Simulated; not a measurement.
# Charge state +1 of Zr_Zn in ZnO (P6_3mc), part 2 of 2

Aim: the structure, spin and electronic states of Zr_Zn in ZnO (P6_3mc) with charge +1. The model is a cell of 72 host atoms with 1 Zn taken out and 1 Zr put in.

Plane-wave PAW DFT, r2SCAN; relaxation and single points of a defect supercell at fixed charge in a uniform background.

So far: The starting structure; Relaxing the atoms, r2SCAN.

## Step 3: Levels and charges at this geometry

Level of this step: plane-wave PAW DFT, r2SCAN; single point of a charged defect supercell on the structure relaxed with r2SCAN; PAW set soft_1.

The relaxed structure is kept and the sampling changed to a 2×2×2 shifted mesh. This run also reports how far each state near the gap is spread, and the spin density at the nuclei.

The sampling is now a 2×2×2 shifted mesh.

File qp1_M1.point/input.yaml:

```yaml
crystal:
  checkpoint: "../qp1_M1.relax.run"
  host: checkpoint
total_charge: 1
basis:
  ecutwfc: 500
  xc_grid: 2
hamiltonian:
  xc: r2scan
  pseudopotentials: { kind: paw, paw: { folder: soft_1 } }
kpoints:
  mp_grid: { grid: [2, 2, 2], shift: [0.5, 0.5, 0.5] }
magnetization:
  spin_polarized: true
  initial_magnetization: 1
  spin_locking: { lock_magnetization: hard }
scf:
  occupations: { method: fermi_dirac, width: 0.01 }
  max_iter: 100
output:
  forces: true
  eigenvalues: true
  charged_corrections:
    epsilon: [5.3, 5.3, 5.34]
    static_epsilon: [10.07, 10.07, 10.93]
    defect_position: [0.444444, 0.555556, 0.500209]
  eigenstates: { localisation: true }
  populations: true
  efg: {}
checkpoint:
  read: "../qp1_M1.relax.run"
  write: "../qp1_M1.point.run"
  compress: false
  write_wavefunctions: false
  write_every: 100000
```

On the command line:

```sh
$ dft run input.yaml --threads 4 --pin off --max-ram 15073MiB --backend cpu --events-out ev --progress --plain --runs-dir out
```

Numbers of over 12 decimals in the logs are rounded to 6 here.

What it wrote:

```text
[...]
crystal.checkpoint: the structure is that of <dir>, a `relax` run, at its step 9: its result, under r2scan at a charge of 1 e; 72 atoms read, 0 with a starting moment; crystal.structure_sha256 for this input is
Zr: output.efg is read without spin–orbit coupling, which moves field gradients at and beside such atoms by some per cent and up to a factor of two; PAW files take it under magnetization.noncollinear and magnetization.spin_orbit
[...]
Crystal: 72 atoms, lattice volume = 850.248 Å³
Basis set: ecut = 500 eV, 21561 PW (Γ), exchange–correlation on 144×144×160 points (8 copies of the dense FFT grid, shifted against one another)
Bands: 396, of which v1, the nominal top of the filled ones, is band 324 counted from 1 (323 counted from 0)
Symmetry: 1 space group operations
[...]
k-points: 4 of 8 (time reversal used)
[...]
Stability of the state it starts from, as read at its close in the collinear treatment: not read, because the mixer in use, unlike msr1, does not test its closes by its own steps (another_mixer); its run was given moments
Starting moments: Σ|m| = 1 μB on 72 of 72 sites; this step starts from the density that it was given
[...]
SCF iter  10: F=-141098.742082 eV  HF=-141098.742082 eV  |F-HF|=2.85e-9  |Δ(HF+E_count)|=   4.28e-9  Δρ=8.27e-7 (↑7.98e-7 ↓8.27e-7)  dr2=1.53e-8  dr2_τ=2.08e-10  dr2_m=2.12e-10  M=1.000 μB ∫|m|=1.025 μB  ethr=6.72e-12  ⟨swp⟩=2.5  Hψ=5792  notcnv=0
SCF 1 converged in 10 iterations: F = -141098.742082 eV  dr2 = 1.53e-8
[...]
this state was not tested for a lower state beside it, because the mixer in use, unlike msr1, does not test its closes by its own steps (another_mixer; see scf.mixing.algorithm and scf.lower_state_search)
SCF converged after 10 iterations
Magnetization: 1.0000 μB (324.0000 up, 323.0000 down)
Absolute magnetization: 1.0394 μB (∫|ρ↑−ρ↓|, with the PAW one-centre terms)
[...]
Per-site moments (μB) at R_I (Å): [(0.00181699, 0.806517), (0.00184437, 0.808505), (0.010776, 0.805543), [... 69 left out ...]
Free energy (F): -141098.742082 eV
[...]
Internal energy: -141098.742082 eV  (E = F + TS)
E sigma→0 (E₀):  -141098.742082 eV
Fermi energy:    9.463375 (↑ 10.107273, ↓ 8.167045) eV
[...]
--- Forces (eV/Å), atoms counted from 1 ---
  atom   1  Zn    -0.01045445     0.00451564     0.00414941
  atom   2  Zn     0.00997468    -0.00466749     0.00602983
  [... 8 atoms left out ...]
  atom  11  O      0.01032112    -0.03160225     0.01426713
  [... 1 atom left out ...]
  atom  13  Zn    -0.00785786     0.00367659     0.00877616
  atom  14  Zn    -0.00182807     0.00032429     0.00961436
  [... 20 atoms left out ...]
  atom  35  O     -0.02585881    -0.00007713    -0.01175183
  atom  36  O      0.00686662     0.00139976     0.01162446
  [... 1 atom left out ...]
  atom  38  Zr     0.01476173     0.02377172    -0.01480179
  [... 1 atom left out ...]
  atom  40  O     -0.00441525     0.00491617    -0.02510266
  [... 2 atoms left out ...]
  atom  43  O      0.02227846     0.00400529     0.01931529
  [... 1 atom left out ...]
  atom  45  Zn    -0.00832420     0.00237931     0.00747180
  atom  46  Zn     0.00491833     0.00531926     0.00635907
  [... 26 atoms left out ...]
  max |Σ_I F_I| component: 1.07e-2 eV/Å
--- PAW observables at the nuclei: V_zz in 10²¹ V/m², potentials from the cell's mean, atoms counted from 1 ---
  [... 20 lines on atoms farther from the defect left out ...]
  atom  11  O  V_zz =    -2.600401   η = 0.3169   by run symmetry: allowed
            electrostatic potential = -623.527975 V   contact ρ = 2156.390745 e/Å³   contact ρ_s (e/Å³): all electrons +0.370463, valence +0.361083
  [... 2 lines on atoms farther from the defect left out ...]
  atom  13  Zn V_zz =    +5.433521   η = 0.1544   by run symmetry: allowed
[...]
atom  14  Zn V_zz =    +5.045588   η = 0.2030   by run symmetry: allowed
[...]
atom  35  O  V_zz =    -2.562244   η = 0.3202   by run symmetry: allowed
[...]
atom  36  O  V_zz =    +0.071351   η = 0.5804   by run symmetry: allowed
[...]
atom  38  Zr V_zz =    +2.787923   η = 0.1356   by run symmetry: allowed
[...]
atom  40  O  V_zz =    -2.356525   η = 0.0244   by run symmetry: allowed
[...]
atom  43  O  V_zz =    -2.566917   η = 0.3168   by run symmetry: allowed
[...]
atom  45  Zn V_zz =    +5.447592   η = 0.1512   by run symmetry: allowed
[...]
atom  46  Zn V_zz =    +5.048585   η = 0.1973   by run symmetry: allowed
[...]
F Makov-Payne    = n/a  (the rows are of the electrons' constant alone; dft place-levels tells what screens the charge)
[...]
--- Band table (eV; the first three rows and the last of 8) ---
[...]
[... further k-points left out ...]
--- Löwdin populations: 72 sites ---
  site symbol       q [e]    m [muB]
     0     Zn     10.5236     0.0152
     1     Zn     10.5285     0.0147
  [... 8 atoms left out ...]
    10      O      7.0280     0.0069
  [... 1 atom left out ...]
    12     Zn     10.5294     0.0179
    13     Zn     10.5269     0.0172
  [... 20 atoms left out ...]
    34      O      7.0290     0.0071
    35      O      7.2969     0.0112
  [... 1 atom left out ...]
    37     Zr     10.6470     0.0342
  [... 1 atom left out ...]
    39      O      7.0286     0.0080
  [... 2 atoms left out ...]
    42      O      7.0277     0.0069
  [... 1 atom left out ...]
    44     Zn     10.5296     0.0180
    45     Zn     10.5269     0.0172
  [... 26 atoms left out ...]
  spilling = 0.008912 (of n_electrons = 647.000000)
```

It took 8.4 min on 4 threads of Arm Neoverse V1, shared host; peak memory 8.4 GiB.

Under r2SCAN at a 2×2×2 shifted mesh the largest force component on this structure is 0.03 eV/Å.

From eigenstates.tsv, first k-point; energies on the run's zero. The participation number counts the atoms that a state is spread over, of 72; bands count from 0.

| spin | band | energy (eV) | occupation | participation | largest share on | share |
| --- | --- | --- | --- | --- | --- | --- |
| down | 317 | 6.698 | 1.00 | 47.6 | O4 | 0.05 |
| down | 318 | 6.768 | 1.00 | 47.3 | O23 | 0.04 |
| down | 319 | 6.787 | 1.00 | 49.3 | O31 | 0.04 |
| down | 320 | 6.798 | 1.00 | 48.9 | O31 | 0.04 |
| down | 321 | 6.924 | 1.00 | 52.0 | O20 | 0.03 |
| down | 322 | 7.019 | 1.00 | 44.5 | O55 | 0.05 |
| down | 323 | 9.778 | 0.00 | 71.0 | O3 | 0.02 |
| down | 324 | 10.639 | 0.00 | 57.7 | Zn13 | 0.03 |
| down | 325 | 10.652 | 0.00 | 58.8 | Zn22 | 0.03 |
| down | 326 | 10.928 | 0.00 | 69.1 | Zr38 | 0.03 |
| down | 327 | 11.402 | 0.00 | 3.5 | Zr38 | 0.52 |
| up | 318 | 6.750 | 1.00 | 47.2 | O23 | 0.04 |
| up | 319 | 6.770 | 1.00 | 49.1 | O31 | 0.04 |
| up | 320 | 6.780 | 1.00 | 49.0 | O31 | 0.04 |
| up | 321 | 6.906 | 1.00 | 52.1 | O20 | 0.03 |
| up | 322 | 7.003 | 1.00 | 44.6 | O55 | 0.05 |
| up | 323 | 9.736 | 1.00 | 70.9 | O3 | 0.02 |
| up | 324 | 10.598 | 0.00 | 57.7 | Zn13 | 0.03 |
| up | 325 | 10.611 | 0.00 | 58.8 | Zn22 | 0.03 |
| up | 326 | 10.888 | 0.00 | 69.2 | Zr38 | 0.02 |
| up | 327 | 11.382 | 0.00 | 3.9 | Zr38 | 0.49 |
| up | 328 | 11.422 | 0.00 | 3.6 | Zr38 | 0.51 |

Valence electrons by atom (Löwdin), nearest atoms first, with the excess over far atoms of the same element, which can also hold differences between inequivalent host sites (the log counts sites from 0):

```csv
atom,distance from the centre (Å),electrons,excess
Zr38,0.05,10.647,-
O40,1.94,7.029,-0.285
O43,1.99,7.028,-0.285
O11,2.00,7.028,-0.285
O35,2.00,7.029,-0.284
O36,3.09,7.297,-0.016
Zn45,3.31,10.530,0.001
Zn46,3.31,10.527,-0.002
```

The atoms' spheres hold 0.42 of the 1 μB, none over 0.02 μB.

Isotropic hyperfine couplings from the contact spin densities (Fermi contact term with core polarisation, no dipolar part), the largest:

```
atom  isotope  distance from the centre (Å)  contact spin density (e/Å³)  A (MHz)
Zr38     91Zr                          0.05                        0.800    -49.5
 O19      17O                          3.77                        0.515    -46.3
  O3      17O                          3.78                        0.512    -46.0
 O67      17O                          3.77                        0.510    -45.8
 O36      17O                          3.09                        0.501    -45.0
 O72      17O                          3.78                        0.499    -44.8
  O8      17O                          3.78                        0.499    -44.8
 O48      17O                          3.77                        0.498    -44.7
 O16      17O                          3.78                        0.498    -44.7
 O32      17O                          3.78                        0.492    -44.2
```

## Step 4: What came out

```yaml
charge: +1
total_moment: 1.00 μB, locked in the input
energy_gained_in_the_first_finished_relaxation_of_this_state_as_set_up: 1.98 eV, from the randomly displaced start
largest_displacement_from_the_ideal_sites: 0.14 Å
neighbours_of_zr38: O 1.98, O 1.98, O 1.98, O 1.99, O 3.04, Zn 3.29, Zn 3.29, Zn 3.29, Zn 3.32, Zn 3.32, Zn 3.32, Zn 3.32, Zn 3.32, Zn 3.33 Å
move_of_zr38_off_its_site: 0.05 Å
states_at_the_filling_edge: highest filled above lowest empty
```

At charge +1 the cell relaxes by 1.98 eV from its start (a figure that depends in part on that start) in its first finished relaxation; after the last one (r2SCAN) atoms stand up to 0.14 Å from the ideal sites. The energy fell by 1.976 eV from the randomly displaced start; against the sites as typed, O36 ends farthest off, by 0.14 Å, once the mean shift is taken out. Under r2SCAN at a 2×2×2 shifted mesh, the highest filled level lies above the lowest empty one, over k-points or spin channels, under a smearing of 0.01 eV. Under r2SCAN the spin or a carrier reads as spread out; as far as it is, those hyperfine couplings shrink as the cell grows and aren't those of a centre alone. Limits: r2SCAN makes the gap too small and tends to spread out bound carriers.

[Logs are printed without paths, hosts, clocks, repeated set-up lines and the standing remarks that a program may print on its own settings, such as how far it seeks lower states.]

[Hosts, paths, dates, database ids (printed as entryN), source tags and the programs' standing remarks are cut or masked in the printed files.]

[A defect's name tells the site on which it was built; relaxed atoms can leave that site.]

[For some hosts the program warned that the k-mesh of the response run may be too coarse for force constants and the static dielectric constant; such warnings are not shown here.]
